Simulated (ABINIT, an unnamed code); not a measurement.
## CeAl: heat capacity C_V against temperature, fitted and tested on a withheld row

System: CeAl, 1 Ce and 1 Al in the cell, space group Pm-3m. Cell as run: a = 3.749, b = 3.749, c = 3.749 Å, angles 90.0, 90.0, 90.0°, 2 atoms.

Method: DFT PBEsol, scalar-relativistic, plane waves, PseudoDojo norm-conserving, 4f in core pseudopotentials (the lanthanide files made for PBE) (ABINIT 10.8.3). Settings shared by all rows: cutoff 20 Ha, 8×8×8 k-mesh, nonlocal form spherical harmonics, Gaussian occupations, smearing width 0.01 Ha, 2×2×2 q-mesh, DOS mesh 12×12×12. The files freeze the 4f shell of Ce into the core, so its moment is left out. ABINIT PseudoDojo and the unnamed code, PseudoDojo differ by 0.4 cm⁻¹ in the root mean square and by 1.2 cm⁻¹ at most, 0.5 % of the highest mode compared (acoustic modes at Γ left out; ABINIT's values are those before the sum rule). These are harmonic frequencies at zero temperature: anharmonic shifts and linewidths and thermal expansion are left out. Spin-orbit coupling is left out, which can matter for the heavy elements here. The 4f electrons are frozen in the core as for a trivalent ion, in files made for PBE, so their moments and any magnetic order are left out. The cutoff lies under the value recommended for these files.

Harmonic thermodynamic functions per atom, summed over the density of states scaled to three modes an atom; melting is ignored.

Results; the value marked ? is withheld:

```csv
temperature (K),heat capacity C_V (J/mol-atom/K)
0,0.00
50,9.89
100,17.34
200,22.44
300,23.77
400,?
500,24.51
600,24.64
700,24.72
800,24.77
900,24.81
1000,24.83
```

Q: Choose a law, fit it, and give the withheld heat capacity C_V (temperature = 400 K).

**Law.** At high temperature the harmonic heat capacity approaches 3R as C_V = 3R (1 − Θ²/20T² + b/T⁴), a parabola in 1/T², with Θ the second-moment Debye temperature. Only rows above 0.85 × 3R are used. In symbols, C_V = c0 + c1 w + c2 w², w = 10⁴/T², with heat capacity C_V in J/mol-atom/K.

**Fit.** Least squares on 8 rows gives c0 = 24.9418, c1 = -10.9708 and c2 = 3.8529.

```csv
temperature (K),w,computed,fit,computed − fit
200,0.25,22.44,22.440,0.000
300,0.11111,23.77,23.770,0.000
500,0.04,24.51,24.509,0.001
600,0.027778,24.64,24.640,0.000
700,0.020408,24.72,24.720,0.000
800,0.015625,24.77,24.771,-0.001
900,0.012346,24.81,24.807,0.003
1000,0.01,24.83,24.832,-0.002
```

The intercept, 24.94, stands against 3R = 24.94 J/(mol K). From the linear term, Θ = √(−20 × 10⁴ c1 / c0) = 297 K.

**Prediction.** At temperature = 400 K, w = 0.0625, so the law predicts 24.271 J/mol-atom/K. The computed value is 24.27 J/mol-atom/K, within one unit of its last digit of the prediction. The row lies between fitted rows, so this is an interpolation. The miss is of the size of the rounding of the printed values.

Measured cost of this study's runs, whether or not they are used above (ABINIT, PBEsol, CeAl, 2 atoms, k-mesh 8×8×8, cutoff 20 Ha), on shared hosts:

| run | q-mesh | hardware | wall time |
| --- | --- | --- | --- |
| single point | – | 4 MPI ranks of Arm Neoverse V1 | 8.1 s |
| phonons by linear response | 2×2×2 | 4 MPI ranks of Arm Neoverse V1 | 5.9 min |
| phonon density of states | 2×2×2 | 1 thread of Arm Neoverse V1 | 0.56 s |

Each time is that of one step. Some steps read the files of earlier runs, which need not all be listed here.

[Host names and launcher messages were left out of these logs when they were recorded.]

[Logs are printed without paths, hosts, clocks, repeated set-up lines and the standing remarks that a program may print on its own settings, such as how far it seeks lower states.]

[Hosts, paths, dates, database ids (printed as entryN), source tags and the programs' standing remarks are cut or masked in the printed files.]
